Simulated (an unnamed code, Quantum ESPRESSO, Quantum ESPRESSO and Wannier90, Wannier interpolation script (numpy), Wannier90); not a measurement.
## Spin Hall response of TiMo

Aim: the intrinsic spin Hall conductivity of TiMo and its change with filling.

Method: PBE, plane waves, spinors with spin–orbit coupling; Wannier interpolation, in Quantum ESPRESSO and Wannier90.

## Step 1: Starting point

The structure is orthorhombic, space group Cmmm (No. 65). Conventional cell: a = 3.187 Å, b = 4.721 Å, c = 4.251 Å, α = 90.00°, β = 90.00°, γ = 90.00°. Nearest to Ti lie 4 Mo at 2.66 Å and 4 Ti at 2.85 Å. Mo has 4 Ti at 2.66 Å and 4 Mo at 2.85 Å nearest. Farther neighbours are not listed.

The cell is taken from the Materials Project. The cell comes from a database of computed structures and need not be a phase that has been made.

## Step 2: Self-consistent run

Without spin–orbit coupling the spin Hall conductivity of a non-magnetic crystal vanishes, so the run uses two-component states. It also sets the energy scale for the windows of the Wannier step.

scf.in reads:

```
&control
  calculation = 'scf', prefix = 'w', outdir = './tmp', pseudo_dir = './pseudo'
/
&system
  ibrav = 0, nat = 2, ntyp = 2
  ecutwfc = 71
  occupations = 'smearing', smearing = 'fd', degauss = 0.003675
  nbnd = 55
  noncolin = .true., lspinorb = .true.
/
&electrons
  conv_thr = 1e-09, mixing_beta = 0.1, mixing_mode = 'TF', electron_maxstep = 100
/
CELL_PARAMETERS angstrom
 1.59357200 -2.36042284 0.00000000
 1.59357200 2.36042284 0.00000000
 0.00000000 0.00000000 4.25072150
ATOMIC_SPECIES
 Ti 1.0 Ti.upf
 Mo 1.0 Mo.upf
ATOMIC_POSITIONS crystal
 Ti 0.50000000 0.50000000 0.50000000
 Mo 0.00000000 0.00000000 0.00000000
K_POINTS automatic
 8 8 5 0 0 0
```

On the command line:

```bash
> OMP_NUM_THREADS=1 mpirun -n 4 pw.x -nk 4 -in scf.in > scf.out
```

What it wrote:

```text
[excerpt: banner, timings and solver notes left out]
Program PWSCF v.7.5 starts
     bravais-lattice index     =            0
     lattice parameter (alat)  =       5.3819  a.u.
     unit-cell volume          =     215.7997 (a.u.)^3
     number of atoms/cell      =            2
     number of atomic types    =            2
     number of electrons       =        26.00
     number of Kohn-Sham states=           55
     kinetic-energy cutoff     =      71.0000  Ry
     charge density cutoff     =     284.0000  Ry
     scf convergence threshold =      1.0E-09
     mixing beta               =       0.1000
     number of iterations used =            8  TF        mixing
     Exchange-correlation= PBE
                           (   1   4   3   4   0   0   0)
     Non magnetic calculation with spin-orbit
     celldm(1)=   5.381928  celldm(2)=   0.000000  celldm(3)=   0.000000
     celldm(4)=   0.000000  celldm(5)=   0.000000  celldm(6)=   0.000000
     crystal axes: (cart. coord. in units of alat)
               a(1) = (   0.559542  -0.828802   0.000000 )
               a(2) = (   0.559542   0.828802   0.000000 )
               a(3) = (   0.000000   0.000000   1.492532 )
     reciprocal axes: (cart. coord. in units 2 pi/alat)
               b(1) = (  0.893588 -0.603280  0.000000 )
               b(2) = (  0.893588  0.603280 -0.000000 )
               b(3) = ( -0.000000  0.000000  0.670002 )
     PseudoPot. # 1 for Ti read from file:
     ./pseudo/Ti.upf
     Pseudo is Norm-conserving + core correction, Zval = 12.0
     Generated using ONCVPSP code by D. R. Hamann
     PseudoPot. # 2 for Mo read from file:
     ./pseudo/Mo.upf
     Pseudo is Norm-conserving + core correction, Zval = 14.0
     Generated using ONCVPSP code by D. R. Hamann
     atomic species   valence    mass     pseudopotential
     Ti               12.00     1.00000     Ti( 1.00)
     Mo               14.00     1.00000     Mo( 1.00)
      8 Sym. Ops., with inversion, found
   Cartesian axes
     site n.     atom                  positions (alat units)
         1        Ti     tau(   1) = (   0.5595420   0.0000000   0.7462660  )
         2        Mo     tau(   2) = (   0.0000000   0.0000000   0.0000000  )
     number of k points=    63  Fermi-Dirac smearing, width (Ry)=  0.0037
                       cart. coord. in units 2pi/alat
        k(    1) = (   0.0000000   0.0000000   0.0000000), wk =   0.0031250
        k(    2) = (   0.0000000   0.0000000   0.1340005), wk =   0.0062500
[... cut ...]
   -16.3270 -16.3270 -15.6744 -15.6744 -15.1414 -15.1414 -14.8052 -14.8052
    13.2477  13.2477  13.8115  13.8115  14.1413  14.1413  15.5091  15.5091
    18.3235  18.3235  20.6039  20.6039  21.0248  21.0248  21.0636  21.0636
    21.6708  21.6708  21.9387  21.9387  22.4777  22.4777  26.2266  26.2266
    26.5963  26.5963  27.1868  27.1868  27.2779  27.2779  31.6339  31.6339
    35.2571  35.2571  35.2987  35.2987  35.6306  35.6306  37.1488
          k =-0.8936 0.0000 0.1340 (  2176 PWs)   bands (ev):
   -42.8269 -42.8269 -38.8521 -38.8521 -18.8751 -18.8751 -16.5961 -16.5961
   -16.2890 -16.2890 -15.7059 -15.7059 -15.1517 -15.1517 -14.8564 -14.8564
    13.5010  13.5010  14.0065  14.0065  14.5640  14.5640  15.9121  15.9121
    17.5002  17.5002  19.9376  19.9376  20.9459  20.9459  21.1145  21.1145
    21.2075  21.2075  21.8468  21.8468  22.0822  22.0822  26.0895  26.0895
    26.6413  26.6413  27.4903  27.4903  27.8767  27.8767  31.9515  31.9515
    34.3673  34.3673  35.5419  35.5419  35.5545  35.5545  38.7826
          k =-0.8936 0.0000 0.2680 (  2164 PWs)   bands (ev):
   -42.8255 -42.8255 -38.8546 -38.8546 -18.8633 -18.8633 -16.5440 -16.5440
   -16.2171 -16.2171 -15.7653 -15.7653 -15.1682 -15.1682 -14.9448 -14.9448
    13.9879  13.9879  14.4654  14.4654  15.5623  15.5623  16.4202  16.4202
    16.9980  16.9980  18.7468  18.7468  19.1943  19.1943  19.5913  19.5913
    21.3166  21.3166  21.6418  21.6418  23.8108  23.8108  25.2995  25.2995
    26.2675  26.2675  27.5374  27.5374  30.0732  30.0732  32.4032  32.4032
    32.4750  32.4750  35.5928  35.5928  35.9317  35.9317  39.3564
     the Fermi energy is    17.3892 ev
!    total energy              =    -259.25625139 Ry
     estimated scf accuracy    <          2.3E-10 Ry
     smearing contrib. (-TS)   =      -0.00149957 Ry
     internal energy E=F+TS    =    -259.25475181 Ry
     The total energy is F=E-TS. E is the sum of the following terms:
     one-electron contribution =     -57.44662789 Ry
     hartree contribution      =      41.73858438 Ry
     xc contribution           =     -38.14307577 Ry
     ewald contribution        =    -205.40363253 Ry
     convergence has been achieved in  14 iterations
     XML data file, charge density, pseudopotentials, collected wavefunctions
     Called by init_run:
     Called by electrons:
     Called by c_bands:
     Called by *egterg:
     Called by h_psi:
                                        0.00s GPU  (     690 calls)
     General routines
     Parallel routines
=------------------------------------------------------------------------------=
   JOB DONE.
=------------------------------------------------------------------------------=
=------------------------------------------------------------------------------=
   JOB DONE.
=------------------------------------------------------------------------------=
```

Run time: 82 s. Hardware: 4 MPI ranks of Arm Neoverse V1, shared host.

This step gave:

| Quantity | Value |
| --- | --- |
| Fermi energy | 17.39 eV |

The run, held to time reversal, converged; its Fermi energy lies at 17.39 eV on this program's zero.

## Step 3: States along a path

A path that lies mostly off the mesh serves as the test of the interpolation.

bands.in reads:

```
&control
  calculation = 'bands', prefix = 'w', outdir = './tmp', pseudo_dir = './pseudo', verbosity = 'low'
/
&system
  ibrav = 0, nat = 2, ntyp = 2
  ecutwfc = 71
  occupations = 'smearing', smearing = 'fd', degauss = 0.003675
  nbnd = 55
  noncolin = .true., lspinorb = .true.
/
&electrons
  conv_thr = 1e-09, mixing_beta = 0.1, mixing_mode = 'TF', electron_maxstep = 100, diago_full_acc = .true.
/
CELL_PARAMETERS angstrom
 1.59357200 -2.36042284 0.00000000
 1.59357200 2.36042284 0.00000000
 0.00000000 0.00000000 4.25072150
ATOMIC_SPECIES
 Ti 1.0 Ti.upf
 Mo 1.0 Mo.upf
ATOMIC_POSITIONS crystal
 Ti 0.50000000 0.50000000 0.50000000
 Mo 0.00000000 0.00000000 0.00000000
K_POINTS crystal_b
6
 0.00000000 0.00000000 0.00000000 10
 -0.50000000 0.50000000 0.00000000 10
 -0.36394723 0.63605277 0.00000000 10
 0.36394723 0.36394723 0.00000000 10
 0.00000000 0.00000000 0.00000000 10
 0.00000000 0.00000000 0.50000000 10
```

On the command line:

```bash
> OMP_NUM_THREADS=1 mpirun -n 4 pw.x -nk 4 -in bands.in > bands.out
```

What it wrote:

```text
[excerpt: banner, timings and solver notes left out]
[banner, memory and clock lines left out]
     bravais-lattice index     =            0
     lattice parameter (alat)  =       5.3819  a.u.
     unit-cell volume          =     215.7997 (a.u.)^3
     number of atoms/cell      =            2
     number of atomic types    =            2
     number of electrons       =        26.00
     number of Kohn-Sham states=           55
     kinetic-energy cutoff     =      71.0000  Ry
     charge density cutoff     =     284.0000  Ry
     Exchange-correlation= PBE
[...]
-42.9642 -42.9642 -38.9609 -38.9609 -18.5575 -18.5575 -16.1569 -16.1569
   -15.8799 -15.8799 -15.5392 -15.5392 -14.9286 -14.9286 -14.7774 -14.7774
    12.8534  12.8534  13.5888  13.5888  16.0554  16.0554  16.9829  16.9829
    17.7368  17.7368  18.2406  18.2406  18.5436  18.5436  18.8787  18.8787
    19.4924  19.4924  19.4988  19.4988  19.6767  19.6767  20.1253  20.1253
    31.9190  31.9190  32.7779  32.7779  33.9462  33.9462  35.6410  35.6410
    35.8207  35.8207  39.0559  39.0559  39.6338  39.6338  39.9642
     XML data file, pseudopotentials, collected wavefunctions
                                        0.00s GPU  (     502 calls)
                                        0.00s GPU  (     502 calls)
```

It took 38 s on 4 MPI ranks; 2.6 min of CPU time.

## Step 4: States on the Wannier mesh

This interface needs every point of a uniform mesh, without symmetry, and many empty states for the outer window.

nscf.in reads:

```
&control
  calculation = 'nscf', prefix = 'w', outdir = './tmp', pseudo_dir = './pseudo', verbosity = 'low'
/
&system
  ibrav = 0, nat = 2, ntyp = 2
  ecutwfc = 71
  occupations = 'smearing', smearing = 'fd', degauss = 0.003675
  nbnd = 90
  noncolin = .true., lspinorb = .true.
  nosym = .true., noinv = .true.
/
&electrons
  conv_thr = 1e-09, mixing_beta = 0.1, mixing_mode = 'TF', electron_maxstep = 100, diago_full_acc = .true.
/
CELL_PARAMETERS angstrom
 1.59357200 -2.36042284 0.00000000
 1.59357200 2.36042284 0.00000000
 0.00000000 0.00000000 4.25072150
ATOMIC_SPECIES
 Ti 1.0 Ti.upf
 Mo 1.0 Mo.upf
ATOMIC_POSITIONS crystal
 Ti 0.50000000 0.50000000 0.50000000
 Mo 0.00000000 0.00000000 0.00000000
K_POINTS crystal
75
 0.0000000000 0.0000000000 0.0000000000 0.01333333
 0.0000000000 0.0000000000 0.3333333333 0.01333333
 0.0000000000 0.0000000000 0.6666666667 0.01333333
 ... (the rest of the uniform mesh)
```

On the command line:

```bash
> OMP_NUM_THREADS=1 mpirun -n 4 pw.x -nk 4 -in nscf.in > nscf.out
```

What it wrote:

```text
[excerpt: banner, timings and solver notes left out]
[banner, memory and clock lines left out]
     bravais-lattice index     =            0
     lattice parameter (alat)  =       5.3819  a.u.
     unit-cell volume          =     215.7997 (a.u.)^3
     number of atoms/cell      =            2
     number of atomic types    =            2
     number of electrons       =        26.00
     number of Kohn-Sham states=           90
     kinetic-energy cutoff     =      71.0000  Ry
     charge density cutoff     =     284.0000  Ry
[...]
42.5369  42.5369  43.7642  43.7642  43.8306  43.8306  44.3934  44.3934
    44.7653  44.7653  46.8286  46.8286  47.9647  47.9647  48.8993  48.8993
    51.3533  51.3533  52.1493  52.1493  55.1514  55.1514  56.2394  56.2394
    56.3497  56.3497  56.7294  56.7294  58.3510  58.3510  59.4026  59.4026
    62.3120  62.3120
     the Fermi energy is    17.3912 ev
     (compare with:    17.3892 eV, computed in scf)
     XML data file, pseudopotentials, collected wavefunctions
                                        0.00s GPU  (     667 calls)
                                        0.00s GPU  (     667 calls)
```

Run time: 1.9 min. Hardware: 4 MPI ranks; 7.7 min of CPU time.

## Step 5: The interface to Wannier90

Overlaps between neighbouring points give spreads and the position operator; the spin matrices serve the spin current.

pw2wan.in reads:

```
&inputpp
  outdir = './tmp', prefix = 'w', seedname = 'w'
  write_mmn = .true., write_amn = .true., write_spn = .true., spn_formatted = .true.
/
```

On the command line:

```bash
> OMP_NUM_THREADS=1 mpirun -n 4 pw2wannier90.x -in pw2wan.in > pw2wannier90.out
```

What it wrote:

```text
[excerpt: banner, timings and solver notes left out]
[banner, memory and clock lines left out]
     Reading nscf_save data
     ./tmp/w.save/
     IMPORTANT: XC functional enforced from input :
     Exchange-correlation= PBE
                           (   1   4   3   4   0   0   0)
     Any further DFT definition will be discarded
     Please, verify this is what you really want
     Reading collected, re-writing distributed wavefunctions
      Spin CASE ( non-collinear )
  Wannier mode is: standalone
  -----------------
  *** Reading nnkp
  -----------------
[...]
0.559542    0.000000    0.746266  1  1  1    1.000000
[... cut ...]
  *** Compute  A projections
  Number of local k points =       75
  AMN calculated
  ---------------
  *** Compute  M
  ---------------
  Number of local k points =       75
  MMN calculated
  ------------------
  *** Compute  Spin
  ------------------
  Number of local k points =       75
  SPIN calculated
  *** Orbital terms are not computed
  *** SHC terms are not computed
  ----------------
  *** Write bands
  ----------------
  *** Plot info is not printed
  *** Parity info is not printed
  ------------
  *** Stop pp
  ------------
     Internal routines:
     Internal routines:
```

It took 29 s on 4 MPI ranks.

## Step 6: Wannier90

The subspace is chosen for smoothness across the zone with the frozen states kept; with no localisation steps the functions are the projections of the trial orbitals on that subspace.

w.win reads:

```
num_wann = 36
num_bands = 74
exclude_bands = 1-16
dis_win_max = 59.53
dis_froz_max = 20.39
dis_num_iter = 40
dis_conv_tol = 1e-7
dis_mix_ratio = 0.8
num_iter = 0
conv_tol = 1e-6
conv_window = 4
num_print_cycles = 50
guiding_centres = true
spinors = true
spn_formatted = true
write_u_matrices = true
begin projections
f=0.500000,0.500000,0.500000:s;p;d
f=0.000000,0.000000,0.000000:s;p;d
end projections
begin unit_cell_cart
ang
 1.59357200 -2.36042284 0.00000000
 1.59357200 2.36042284 0.00000000
 0.00000000 0.00000000 4.25072150
end unit_cell_cart
begin atoms_frac
Ti 0.50000000 0.50000000 0.50000000
Mo 0.00000000 0.00000000 0.00000000
end atoms_frac
mp_grid = 5 5 3
begin kpoints
 0.0000000000 0.0000000000 0.0000000000
 0.0000000000 0.0000000000 0.3333333333
 0.0000000000 0.0000000000 0.6666666667
 ... (the rest of the uniform mesh)
end kpoints
```

On the command line:

```bash
> OMP_NUM_THREADS=1 mpirun -n 4 wannier90.x w > wannier90.out
```

What it wrote:

```text
[excerpt: banners, tables of k-points and intermediate centres left out]
                                    SYSTEM
                                    ------
                              Lattice Vectors (Ang)
                    a_1     1.593572  -2.360423   0.000000
                    a_2     1.593572   2.360423   0.000000
                    a_3     0.000000   0.000000   4.250722
                   Unit Cell Volume:      31.97821  (Ang^3)
                        Reciprocal-Space Vectors (Ang^-1)
                    b_1     1.971416  -1.330945   0.000000
                    b_2     1.971416   1.330945  -0.000000
                    b_3    -0.000000   0.000000   1.478146
 *----------------------------------------------------------------------------*
 |   Site       Fractional Coordinate          Cartesian Coordinate (Ang)     |
 +----------------------------------------------------------------------------+
 | ti   1   0.50000   0.50000   0.50000   |    1.59357   0.00000   2.12536    |
 | mo   1   0.00000   0.00000   0.00000   |    0.00000   0.00000   0.00000    |
 *----------------------------------------------------------------------------*
                                ------------
                                K-POINT GRID
[... cut ...]
  WF centre and spread   18  (  1.593572, -0.000000,  2.125361 )     0.77940156
  WF centre and spread   19  (  0.000000, -0.000000,  0.000000 )     2.10156715
  WF centre and spread   20  (  0.000000,  0.000000,  0.000000 )     2.10156715
  WF centre and spread   21  (  0.000000,  0.000000, -0.000000 )     2.13982671
  WF centre and spread   22  (  0.000000, -0.000000,  0.000000 )     2.13982671
  WF centre and spread   23  (  0.000000,  0.000000,  0.000000 )     2.18068895
  WF centre and spread   24  ( -0.000000,  0.000000, -0.000000 )     2.18068895
  WF centre and spread   25  ( -0.000000, -0.000000,  0.000000 )     2.09721603
  WF centre and spread   26  (  0.000000,  0.000000,  0.000000 )     2.09721603
  WF centre and spread   27  ( -0.000000,  0.000000, -0.000000 )     0.94201906
  WF centre and spread   28  (  0.000000,  0.000000, -0.000000 )     0.94201906
  WF centre and spread   29  ( -0.000000,  0.000000, -0.000000 )     0.89423784
  WF centre and spread   30  (  0.000000,  0.000000,  0.000000 )     0.89423784
  WF centre and spread   31  (  0.000000, -0.000000, -0.000000 )     1.07824271
  WF centre and spread   32  (  0.000000,  0.000000, -0.000000 )     1.07824271
  WF centre and spread   33  ( -0.000000,  0.000000,  0.000000 )     1.01740741
  WF centre and spread   34  ( -0.000000,  0.000000,  0.000000 )     1.01740741
  WF centre and spread   35  (  0.000000, -0.000000, -0.000000 )     0.94862138
  WF centre and spread   36  ( -0.000000,  0.000000, -0.000000 )     0.94862138
  Sum of centres and spreads ( 28.684296,  0.000000, 38.256494 )    50.55205947
         Spreads (Ang^2)       Omega I      =    29.681376251
        ================       Omega D      =     0.000168313
                               Omega OD     =    20.870514922
    Final Spread (Ang^2)       Omega Total  =    50.552059486
 Writing checkpoint file w.chk... done
 *---------------------------------------------------------------------------*
 |                               PLOTTING                                    |
 *---------------------------------------------------------------------------*
 *===========================================================================*
 *===========================================================================*
 All done: wannier90 exiting
```

Wannier90's subspace iteration was stopped at its cap, which is common practice; the check of the interpolation is the first test of the model.

Read from the output:

| Item | Value |
| --- | --- |
| gauge-invariant spread | 29.68 Å² |
| diagonal spread | 1.68e-4 Å² |
| off-diagonal spread | 20.87 Å² |
| total spread | 50.55 Å² |

[end of part 1 of 3]

[Logs and program files are shortened in this print: banners, set-up blocks, solver, clock and traceback lines can be left out without a mark of their own.]

[Logs are printed without paths, hosts, clocks, repeated set-up lines and the standing remarks that a program may print on its own settings, such as how far it seeks lower states.]

[Hosts, paths, dates, database ids (printed as entryN), source tags and the programs' standing remarks are cut or masked in the printed files.]

[Where a cell is said to come from a database of computed structures, the database is the Materials Project.]

[Lattice constants of own cells that a recipe calls measured were typed without a cited source.]
